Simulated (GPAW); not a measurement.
Two runs on KI (Fm-3m).

Symmetry: Fm-3m, No. 225, cubic system. Conventional cell: a = 7.066 Å, b = 7.066 Å, c = 7.066 Å, α = 90.00°, β = 90.00°, γ = 90.00°. K has 6 I at 3.53 Å nearest. Nearest to I lie 6 K at 3.53 Å. Farther neighbours and most contacts between anions are not listed.

```
K I
1.0
     0.00000    3.53277    3.53277
     3.53277    0.00000    3.53277
     3.53277    3.53277    0.00000
K I
1 1
Cartesian
  0.0000 0.0000 0.0000
  3.5328 3.5328 3.5328
```

The cell and positions come from the Crystallography Open Database and are kept as given unless a step says otherwise. Spin-orbit coupling is left out unless a run names it.

The first (GPAW, G0W0 on PBE, PAW, 4×4×4 mesh, 609 bands, screening to 210 eV, Godby-Needs plasmon pole) moved the gap on the mesh from 3.98 eV to 6.15 eV.

What gap does the second give (GPAW, one-shot HSE06 on PBE, PAW, 4×4×4 mesh, static)?

4.86 eV, that is −1.29 eV from the first. A hybrid holds a fixed share of exchange, and no screening is computed.

Measured cost of this study's runs, whether or not they are used above (GPAW, KI, 2 atoms, cutoff 450 eV), all on 4 MPI ranks of Intel Xeon 6975P-C (Granite Rapids), shared host:

| run | level | k-mesh | bands | screening cutoff | frequencies | wall time |
| --- | --- | --- | --- | --- | --- | --- |
| SCF | PBE | 6×6×6 | – | – | – | 5.9 s |
| states at fixed density | PBE | 4×4×4 | 1321 | – | – | 18 s |
| G0W0 | PBE | 4×4×4 | 609 | 210 eV | plasmon pole | 8.8 min |
| hybrid levels | HSE06 on PBE | 4×4×4 | – | – | – | 3.4 s |

Each time is that of one step. Some steps read the files of earlier runs, which need not all be listed here.

[Paths, hosts, dates, memory and timing lines, banners, echoed tables and standing remarks are left out of the program output.]

[Logs are printed without paths, hosts, clocks, repeated set-up lines and the standing remarks that a program may print on its own settings, such as how far it seeks lower states.]

[Runs of the session that timed out or met a known fault of the program may be left out.]

[Hosts, paths, dates, database ids (printed as entryN), source tags and the programs' standing remarks are cut or masked in the printed files.]
